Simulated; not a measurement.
# Bands by layer and vacuum level of the (100) face of K2S (18-atom slab), part 3 of 3

Aim: the bands that angle-resolved photoemission would see on the (100) face of K2S (18-atom slab), and the vacuum level.

DFT, PBEsol, plane-wave PAW, default files, scalar-relativistic.

So far. Step 2 (Bands by layer): The largest force component on a free atom is 0.017 eV/Å, so the atoms are at rest for these settings too. At the Fermi level the DOS is 21.16 states/eV a cell, and on the broadened curves S 3p holds 89 % of the total there.

### Step 3. Maps in the surface zone

Analysers record intensity over the zone at fixed energy, so the same weights are taken on a square grid of wave vectors.

input.yaml

```yaml
crystal:
  lattice:
    - [5.2262262197, 0.0, 0.0]
    - [-5.2262262197, 5.2262262197, 0.0]
    - [0.0, 0.0, 34.32525]
  atoms:
    - { symbol: S, position: [1.0, 1.0, 0.7777756586] }
    - { symbol: K, position: [0.5, 0.5, 0.7392495235] }
    - { symbol: K, position: [0.5, 1.0, 0.7392495235] }
    - { symbol: S, position: [1.0, 0.5, 0.6822314625] }
    - { symbol: K, position: [0.5, 1.0, 0.632174504] }
    - { symbol: K, position: [0.5, 0.5, 0.632174504] }
    - { symbol: S, position: [1.0, 1.0, 0.5762780126] }
    - { symbol: K, position: [0.5, 0.5, 0.5257147058] }
    - { symbol: K, position: [0.5, 1.0, 0.5257147058] }
    - { symbol: S, position: [1.0, 0.5, 0.4697123094] }
    - { symbol: K, position: [0.5, 1.0, 0.419254048] }
    - { symbol: K, position: [0.5, 0.5, 0.419254048] }
    - { symbol: S, position: [1.0, 1.0, 0.365423413] }
    - { symbol: K, position: [0.5, 0.5, 0.311592778] }
    - { symbol: K, position: [0.5, 1.0, 0.311592778] }
    - { symbol: S, position: [1.0, 0.5, 0.257762143] }
    - { symbol: K, position: [0.5, 1.0, 0.203931508] }
    - { symbol: K, position: [0.5, 0.5, 0.203931508] }
kpoints:
  mp_grid: { grid: [8, 8, 1] }
scf:
  occupations: { method: fermi_dirac, width: 0.02 }
  n_extra_bands: 32
hamiltonian:
  xc: pbesol
  pseudopotentials: { kind: paw }
output:
  forces: true
  write_potential: true
  volumetric_format: []
  eigenstates:
    kpoints:
      - [0.1233042, 0.0, 0.0]
      - [0.2328911, -0.109587, 0.0]
      - [0.3424781, -0.219174, 0.0]
      - [0.4520651, -0.3287609, 0.0]
      - [-0.4383479, -0.4383479, 0.0]
      - [-0.3287609, 0.4520651, 0.0]
      # [... 37 more points ...]
      - [0.0, -0.109587, 0.0]
      - [0.0, 0.0, 0.0]
    e_range: [-3.0, 1.5]
    unfold:
      supercell_matrix: [[1, 0, 0], [0, 1, 0], [0, 0, 1]]
      layers:
        axis: 3
        edges: [0.087399, 0.284677, 0.423817, 0.55789, 0.710739, 0.894307]
efield:
  axis: 3
  dipole_correction: true
```

The run is started by

```console
dft run input.yaml --threads 8 --pin off --max-ram 20480MiB --backend cpu --events-out ev --progress --plain --runs-dir out
```

Numbers of over 12 decimals in the logs are rounded to 6 here.

The log of the run:

```text
[...]
Crystal: 18 atoms, lattice volume = 937.541 Å³
Basis set: ecut = 420 eV, 18419 PW (Γ), exchange–correlation on 72×100×480 points (8 copies of the dense FFT grid, shifted against one another)
Bands: 104, of which v1, the nominal top of the filled ones, is band 72 counted from 1 (71 counted from 0)
Symmetry: 8 space group operations
[...]
k-points: 15 of 64
[...]
SCF iter   1: F=—  HF=-23517.650288 eV  |F-HF|=—  |Δ(HF+E_count)|=         —  Δρ=5.18e-3  dr2=1.14e1  ethr=1.77e-3  p=-0.422 e·Å  D=-8.15e-2 V/Å  ΔV_dip=2.80 eV  dr2_dipole=1.80e1  V_vac-E_F(+/−)=6.37/3.57 eV  ⟨swp⟩=9.4  Hψ=8316  notcnv=0  defer=232
[...]
SCF iter  22: F=-23517.269731 eV  HF=-23517.269731 eV  |F-HF|=2.03e-8  |Δ(HF+E_count)|=   6.26e-8  Δρ=1.11e-6  dr2=4.13e-8  ethr=6.94e-11  p=-0.554 e·Å  D=-1.07e-1 V/Å  ΔV_dip=3.67 eV  dr2_dipole=4.70e-9  V_vac-E_F(+/−)=6.37/2.70 eV  ⟨swp⟩=26.1  Hψ=15395  notcnv=0
[...]
SCF 1 converged in 22 iterations: F = -23517.269731 eV  dr2 = 4.13e-8
[...]
NSCF: frozen V_eff on 45 k-points
[...]
SCF converged after 22 iterations
Free energy (F): -23517.269731 eV
[...]
Internal energy: -23517.237906 eV  (E = F + TS)
E sigma→0 (E₀):  -23517.253819 eV
Entropy (-TS):   -0.031826 eV (-1.768 meV/atom)
Fermi energy:    0.622226 eV
Dipole field:    D = -0.106892 V/Å  (p = -0.553825 e·Å, saw-weighted, corrected)
Work function:   Φ+ = 6.3720 eV   Φ− = 2.7002 eV (in doubt: plateau slope 1.9e-2 eV/Å)
[...]
--- Forces (eV/Å), atoms counted from 1 ---
  atom   1  S     -0.00000000     0.00000000     0.01323354
  atom   2  K      0.00000000     0.00000000    -0.00654696
  atom   3  K     -0.00000000     0.00000000    -0.00654696
  atom   4  S      0.00000000     0.00000000    -0.01740349
  atom   5  K     -0.00000000     0.00000000     0.00802472
  atom   6  K     -0.00000000     0.00000000     0.00802472
  atom   7  S      0.00000000     0.00000000    -0.00070432
  atom   8  K     -0.00000000     0.00000000    -0.00512403
  atom   9  K      0.00000000     0.00000000    -0.00512403
  atom  10  S      0.00000000    -0.00000000     0.01030439
  atom  11  K      0.00000000     0.00000000     0.05225230
  atom  12  K      0.00000000    -0.00000000     0.05225230
  atom  13  S      0.00000000     0.00000000    -0.38086876
  atom  14  K      0.00000000    -0.00000000     0.21959875
  atom  15  K      0.00000000     0.00000000     0.21959875
  atom  16  S      0.00000000    -0.00000000    -0.50164677
  atom  17  K     -0.00000000     0.00000000     0.17061891
  atom  18  K     -0.00000000     0.00000000     0.17061891
  max |Σ_I F_I| component: 5.62e-4 eV/Å
--- Band table (eV; the first three rows and the last of 15) ---
  k-point 0: bands = [... 68 lower, 0.2874, 0.4778, 0.4778, 0.6272, 0.6272, 1.4461, 2.2431, 2.8492, ... 28 higher]
  k-point 1: bands = [... 68 lower, 0.3050, 0.4614, 0.4818, 0.5856, 0.6237, 1.5344, 2.3885, 2.9258, ... 28 higher]
  k-point 2: bands = [... 68 lower, 0.3037, 0.4582, 0.4923, 0.5092, 0.6145, 1.7504, 2.5801, 3.0643, ... 28 higher]
  k-point 14: bands = [... 68 lower, 0.4884, 0.4884, 0.5868, 0.6861, 1.5967, 2.1302, 2.3490, 2.5682, ... 28 higher]
```

Elapsed: 2.3 min, on 8 threads of Arm Neoverse V2, shared host; peak memory 5.5 GiB.

A(k, E = -0.30 eV), top over kx and ky. Zero: Fermi level; centre [0, 0, 0]; axes [1, 0, 0], [0, 1, 0].

Values in eV⁻¹, 12 rows by 16 columns, each cell a mean:
```
2.63 2.59 2.57 2.21 2.37 2.64 2.60 2.70 2.70 2.60 2.64 2.37 2.21 2.57 2.59 2.63
2.62 2.58 2.21 1.97 2.08 2.43 2.62 2.57 2.57 2.62 2.43 2.08 1.97 2.21 2.58 2.62
2.30 2.12 1.87 1.72 1.79 2.02 2.24 2.32 2.32 2.24 2.02 1.79 1.72 1.87 2.12 2.30
2.49 2.30 1.96 1.81 1.88 2.16 2.43 2.47 2.47 2.43 2.16 1.88 1.81 1.96 2.30 2.49
2.56 2.66 2.40 2.09 2.23 2.58 2.61 2.54 2.54 2.61 2.58 2.23 2.09 2.40 2.66 2.56
2.76 2.49 2.59 2.27 2.41 2.60 2.62 2.90 2.90 2.62 2.60 2.41 2.27 2.59 2.49 2.76
2.76 2.49 2.59 2.27 2.41 2.60 2.62 2.90 2.90 2.62 2.60 2.41 2.27 2.59 2.49 2.76
2.56 2.66 2.40 2.09 2.23 2.58 2.61 2.54 2.54 2.61 2.58 2.23 2.09 2.40 2.66 2.56
2.49 2.30 1.96 1.81 1.88 2.16 2.43 2.47 2.47 2.43 2.16 1.88 1.81 1.96 2.30 2.49
2.30 2.12 1.87 1.72 1.79 2.02 2.24 2.32 2.32 2.24 2.02 1.79 1.72 1.87 2.12 2.30
2.62 2.58 2.21 1.97 2.08 2.43 2.62 2.57 2.57 2.62 2.43 2.08 1.97 2.21 2.58 2.62
2.63 2.59 2.57 2.21 2.37 2.64 2.60 2.70 2.70 2.60 2.64 2.37 2.21 2.57 2.59 2.63
```
Columns: kx (Å⁻¹) from -1.05 to 1.05; rows upwards: ky (Å⁻¹) from -1.05 to 1.05.

A(k, E = -0.80 eV), top over kx and ky. Zero: Fermi level; centre [0, 0, 0]; axes [1, 0, 0], [0, 1, 0].

Ten even steps from '_' (0.50 eV⁻¹) to '@' (1.02 eV⁻¹):
```
__________________________________
____..::::..__________..::::..____
__..==****--..______..--****==..__
__::**@@@@++..______..++@@@@**::__
__::**@@@@++..______..++@@@@**::__
__..--++++--..______..--++++--..__
____........__________........____
__________________________________
__________________________________
__________________________________
____........__________........____
__..--++++--..______..--++++--..__
__::**@@@@++..______..++@@@@**::__
__::**@@@@++..______..++@@@@**::__
__..==****--..______..--****==..__
____..::::..__________..::::..____
__________________________________
```
Columns: kx (Å⁻¹) from -1.05 to 1.05; rows upwards: ky (Å⁻¹) from -1.05 to 1.05.

In the map at -0.30 eV the intensity peaks 0.00 Å⁻¹ from the map's centre (the map runs past the first zone), and 100 % of the points pass 30 % of that peak; the grid step of 0.13 Å⁻¹ is coarse against sharp contours.

### Step 4. Summary of results

| Property | Result |
| --- | --- |
| work function | 6.37 eV (other face 2.70 eV) |

The Fermi level of the (100) face of K2S (18-atom slab) lies 6.37 eV (other face 2.70 eV) below the vacuum. Only the strongest levels a point were stored, too few to count surface states. At 1486.7 eV the valence spectrum has its highest listed peaks within 13 eV at 0.1 eV (S 3p), 0.5 eV (S 3p), 9.6 eV (S 3s) and 12.4 eV (K 3p). The shell named is the one with most of the intensity, cross sections included, not always the one with most states there. In the main run, from 1486.7 eV towards hard X-rays the K 3s share grows by 21 points, as its cross section falls more slowly with photon energy than those of the shells it gains on. The window's lower edge cuts through the K 3s line, so its counts, centres and shares of the area are artefacts of the cut. The program warns of density or levels in the vacuum in some of these runs, so vacuum levels and energy differences can be a little off.

[Logs are printed without paths, hosts, clocks, repeated set-up lines and the standing remarks that a program may print on its own settings, such as how far it seeks lower states.]

[Hosts, paths, dates, database ids (printed as entryN), source tags and the programs' standing remarks are cut or masked in the printed files.]

[Maps of the electrostatic potential energy from the program leave out the sawtooth potential of an applied field or a dipole correction, so their vacuum need not be flat; work functions include it.]
